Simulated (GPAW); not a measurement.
# Second-order optical response of BP

Aim: the second-order susceptibility of BP, which has no centre of inversion.

Method: DFT, PBE, plane-wave PAW (GPAW data sets), scalar-relativistic, independent-particle second-harmonic generation, in GPAW 26.7.0.

### Step 1. Set-up

It takes space group F-43m (No. 216, cubic). Conventional cell: a = 4.538 Å, b = 4.538 Å, c = 4.538 Å, α = 90.00°, β = 90.00°, γ = 90.00°. Nearest to P lie 4 B at 1.97 Å. Nearest to B lie 4 P at 1.97 Å. Farther neighbours are not listed.

### Step 2. Ground state

First the ground state: is it a metal or has it a gap?

This step: DFT, PBE, plane-wave PAW (GPAW data sets), scalar-relativistic, ground state (GPAW 26.7.0).

Contents of gs.py:

```python
from ase import Atoms
from ase.dft.bandgap import bandgap
from gpaw import GPAW, PW, FermiDirac

atoms = Atoms(['P', 'B'],
              cell=[[0.00000000, 2.26900000, 2.26900000],
                    [2.26900000, 0.00000000, 2.26900000],
                    [2.26900000, 2.26900000, 0.00000000]],
              scaled_positions=[[0.75000000, 0.75000000, 0.75000000],
                                [0.00000000, 0.00000000, 0.00000000]],
              pbc=[True, True, True])
atoms.calc = GPAW(mode=PW(450), xc='PBE', kpts={'size': (8, 8, 8), 'gamma': True},
                  occupations=FermiDirac(0.05), maxiter=150, txt='gs.txt')
print('energy (eV)', atoms.get_potential_energy())
print('Fermi level (eV)', atoms.calc.get_fermi_level())
print('valence electrons', atoms.calc.get_number_of_electrons())
print('gap (eV)', bandgap(atoms.calc, output=None)[0])
print('direct gap (eV)', bandgap(atoms.calc, direct=True, output=None)[0])
atoms.calc.write('gs.gpw')
```

Command:

```console
OMP_NUM_THREADS=1 python gs.py
```

Numbers of over 12 decimals in the logs are rounded to 6 here.

Output:

```text
__  _  _
 | _ |_)|_||  |
 |__||  | ||/\| - 26.7.0

Versions:
  Python: 3.12.14
  ASE:    3.29.0
  Numpy:  2.5.5
  Scipy:  1.18.1
  Libxc:  7.0.0

Input parameters:
  mode=PW(ecut=450.000000),
  kpts=MonkhorstPack(size=(8, 8, 8), gamma=True),
  maxiter=150,
  occupations=Occupations(name='fermi-dirac', width=0.05, fixmagmom=False),
  xc=XC(name='PBE')

Diagonalizing LCAO Hamiltonian
Converting LCAO to pw mode

[...]
|          6 |        11.617 |     0.000 |
|          7 |        15.607 |     0.000 |

Gap: 1.276 eV
Transition (v -> c):
  (s=0, k=0, n=3, [0.00, 0.00, 0.00]) -> (s=0, k=12, n=4, [0.38, 0.38, 0.00])
Direct/indirect transitions are different
Direct gap: 3.405 eV
Transition at: (s=0, k=0, n=3, [0.00, 0.00, 0.00])

--- standard output ---
energy (eV) -12.875526
Fermi level (eV) 8.828546
valence electrons 8.0
gap (eV) 1.275604
direct gap (eV) 3.405372
[key lines of the parts left out:]
Converged in 8 steps
Free energy:     -12.875526
dipole moment: (-3.336187, -3.336187, -3.336187)  # |e|*Ang
```

The job ended after 2.8 s (1 thread of Arm Neoverse V2, shared host; peak memory 0.12 GiB).

This step gave:

```
energy                 : -12.88 eV
Fermi energy           : 8.829 eV
gap on the k-mesh      : 1.276 eV
direct gap on the mesh : 3.405 eV
electrons              : 8
```

There is a gap, 1.28 eV on this mesh (points off the mesh can give less).

### Step 3. Momentum matrix elements

Second-order sums need momentum matrix elements between all pairs of bands on a mesh that isn't folded by the point group.

This step: DFT, PBE, plane-wave PAW (GPAW data sets), scalar-relativistic, bands at fixed density, momentum matrix elements (GPAW 26.7.0).

Contents of nlo.py:

```python
from ase.dft.bandgap import bandgap
from gpaw import GPAW, FermiDirac
from gpaw.nlopt.matrixel import make_nlodata

calc = GPAW('gs.gpw').fixed_density(kpts={'size': (16, 16, 16), 'gamma': True}, nbands=20, convergence={'bands': 14},
                                    occupations=FermiDirac(0.001), symmetry={'point_group': False, 'time_reversal': True}, txt='nlo.txt')
print('gap (eV)', bandgap(calc, output=None)[0])
print('direct gap (eV)', bandgap(calc, direct=True, output=None)[0])
print('top band over the Fermi level (eV)', min(calc.get_eigenvalues(kpt=k)[13] for k in range(len(calc.get_ibz_k_points()))) - calc.get_fermi_level())
calc.write('nlo.gpw', mode='all')
make_nlodata('nlo.gpw', ni=0, nf=14).write('mml.npz')
```

Command:

```console
OMP_NUM_THREADS=1 python nlo.py
```

Output:

```text
Diagonalizing LCAO Hamiltonian
Converting LCAO to pw mode
convergence criteria:
- Maximum integral of absolute [eigenst]ate change: 4e-08 eV^2 / valence electron
maximum number of iterations: 150

SCF iterations
|iter     |      energy | eigst |  dens |
|iter:   1||             | +2.63 |       |
|iter:   2||             | +1.01 |       |
|iter:   3||             | -1.33 |       |
|iter:   4||             | -3.11 |       |
|iter:   5||             | -5.11 |       |
|iter:   6||             | -6.81 |       |
|iter:   7||             | -7.83c|       |
SCF steps: 7
  __  _  _
[...]
Python: 3.12.14
  ASE:    3.29.0
  Numpy:  2.5.5
  Scipy:  1.18.1
  Libxc:  7.0.0

Input parameters:
  mode=PW(ecut=450.000000),
  convergence={'bands': 14},
  gpts=array([16, 16, 16]),
  kpts=MonkhorstPack(size=(16, 16, 16), gamma=True),
  maxiter=150,
  nbands=20,
  occupations=Occupations(name='fermi-dirac', width=0.001, fixmagmom=False),
  parallel={},
  symmetry=Symmetry(point_group=False),
  xc=XC(name='PBE')

--- standard output ---
gap (eV) 1.253291
direct gap (eV) 3.405372
top band over the Fermi level (eV) 15.113017
At least 0.04 GB of memory is required on master.
Calculating momentum matrix elements for spin channel 0.
11.176572s |----------------------------------------| Time: 5.162s
```

Run time: 3 min. Hardware: 1 thread; peak memory 0.84 GiB.

### Step 4. Second-harmonic generation

χ(2) couples two photons to one and vanishes in a crystal with a centre of inversion.

This step: DFT, PBE, plane-wave PAW (GPAW data sets), scalar-relativistic, independent-particle second-harmonic generation (GPAW 26.7.0).

Contents of shg.py:

```python
import numpy as np
from gpaw.mpi import world
from gpaw.nlopt.basic import NLOData
from gpaw.nlopt.shg import get_shg

nlodata = NLOData.load('mml.npz', comm=world)
w = np.linspace(0.05, 6, 121)
for pol in ['xyz']:
    x = get_shg(nlodata, freqs=w, eta=0.05, pol=pol, eshift=0, gauge='lg', out_name=f'shg_{pol}.npy')
    np.savetxt(f'shg_{pol}.txt', np.c_[w, x[1].real * 1e12, x[1].imag * 1e12], fmt='%.5g', header='eV, Re and Im chi(2) in pm/V')
```

Command:

```console
OMP_NUM_THREADS=1 python shg.py
```

Output:

```text

--- standard output ---
Calculating SHG spectrum (in 1 cores).
Calculation in the lg gauge for element xyz.
At least 110.47 MB of memory is required.
45.776244s |----------------------------------------| Time: 22.679s
```

Run time: 23 s. Hardware: 1 thread; peak memory 0.11 GiB.

Read-outs, printed or worked out from the files:

* largest chi(2) component at low energy: 31.58 pm/V
* largest chi(2) at a resonance: 561.9 pm/V

Table of |χ(2)(−2ω;ω,ω)|, xyz by pump photon energy:

pump photon energy (eV), |χ(2)(−2ω;ω,ω)|, xyz (pm/V) and a bar:
```
      0.2         32 #
      0.4         33 #
      0.6         34 #
      0.8         37 #
      1.0         40 #
      1.2         45 #
      1.4         53 ##
      1.6         63 ##
      1.8         97 ####
      2.0        117 #####
      2.2        183 #########
      2.4        209 ###########
      2.6        208 ###########
      2.8        332 ##################
      3.0        423 #######################
      3.2        547 ##############################
      3.4        318 #################
      3.6        129 ######
      3.8        195 ##########
      4.0        148 #######
      4.2        181 #########
      4.4         81 ###
      4.6         79 ###
      4.8         51 ##
      5.0         60 ##
      5.2         70 ###
      5.4         31 #
      5.6        109 #####
      5.8         69 ###
      6.0         22
```

### Step 5. Scissors in SHG of 1 eV

The gap is opened by hand; the transitions move up and the static response falls.

Contents of shg.py:

```python
import numpy as np
from gpaw.mpi import world
from gpaw.nlopt.basic import NLOData
from gpaw.nlopt.shg import get_shg

nlodata = NLOData.load('mml.npz', comm=world)
w = np.linspace(0.05, 6, 121)
for pol in ['xyz']:
    x = get_shg(nlodata, freqs=w, eta=0.1, pol=pol, eshift=1, gauge='lg', out_name=f'shg_{pol}.npy')
    np.savetxt(f'shg_{pol}.txt', np.c_[w, x[1].real * 1e12, x[1].imag * 1e12], fmt='%.5g', header='eV, Re and Im chi(2) in pm/V')
```

Command:

```console
OMP_NUM_THREADS=1 python shg.py
```

Output:

```text

--- standard output ---
Calculating SHG spectrum (in 1 cores).
Calculation in the lg gauge for element xyz.
At least 110.47 MB of memory is required.
45.529181s |----------------------------------------| Time: 22.574s
```

Run time: 23 s. Hardware: 1 thread; peak memory 0.11 GiB.

Numbers from this step:

```
largest chi(2) component at low energy : 21.27 pm/V
largest chi(2) at a resonance          : 331.8 pm/V
```

Table of |χ(2)(−2ω;ω,ω)|, xyz by pump photon energy:

| pump photon energy (eV) | \|χ(2)(−2ω;ω,ω)\|, xyz (pm/V) |
| --- | --- |
| 0.25 | 21.5 |
| 0.50 | 22.1 |
| 0.75 | 23.3 |
| 1.00 | 25.0 |
| 1.25 | 27.6 |
| 1.50 | 31.4 |
| 1.75 | 37.2 |
| 2.00 | 46.4 |
| 2.25 | 66.4 |
| 2.50 | 93.7 |
| 2.75 | 122 |
| 3.00 | 143 |
| 3.25 | 228 |
| 3.50 | 301 |
| 3.75 | 315 |
| 4.00 | 139 |
| 4.25 | 88.3 |
| 4.50 | 138 |
| 4.75 | 107 |
| 5.00 | 41.5 |
| 5.25 | 60.2 |
| 5.50 | 47.8 |
| 5.75 | 28.3 |
| 6.00 | 24.1 |

The low-energy χ(2) xyz goes from 31.6 to 21.3 pm/V, at about the same cost with the bands' step included (this step alone took 23 s, against 23 s).

### Step 6. Outcome

```
largest chi(2) component at low energy (second-harmonic generation, xyz) : 31.6 pm/V
largest chi(2) component at low energy (scissors in SHG of 1 eV, xyz)    : 21.3 pm/V
```

**Reading.** χ(2) at low energy, read on the largest component that both runs hold, moves in “scissors in SHG of 1 eV” (-33 %). The largest component at low energy is 31.6 pm/V; the highest resonance of the components run reaches 562 pm/V on the program's fine grid, a height that hangs on mesh and broadening. Heights and fine structure depend on the k-mesh and the broadening typed. These are independent-particle sums without local fields or excitons; the scissors shift is typed, and χ(2) falls as the gap grows. Besides steps told in other documents, this task had 1 run with a known fault of program or setting; those not told in a step above aren't shown.

[Machine, clock and banner lines and Python warnings are left out of the logs.]

[Logs are printed without paths, hosts, clocks, repeated set-up lines and the standing remarks that a program may print on its own settings, such as how far it seeks lower states.]

[Hosts, paths, dates, database ids (printed as entryN), source tags and the programs' standing remarks are cut or masked in the printed files.]
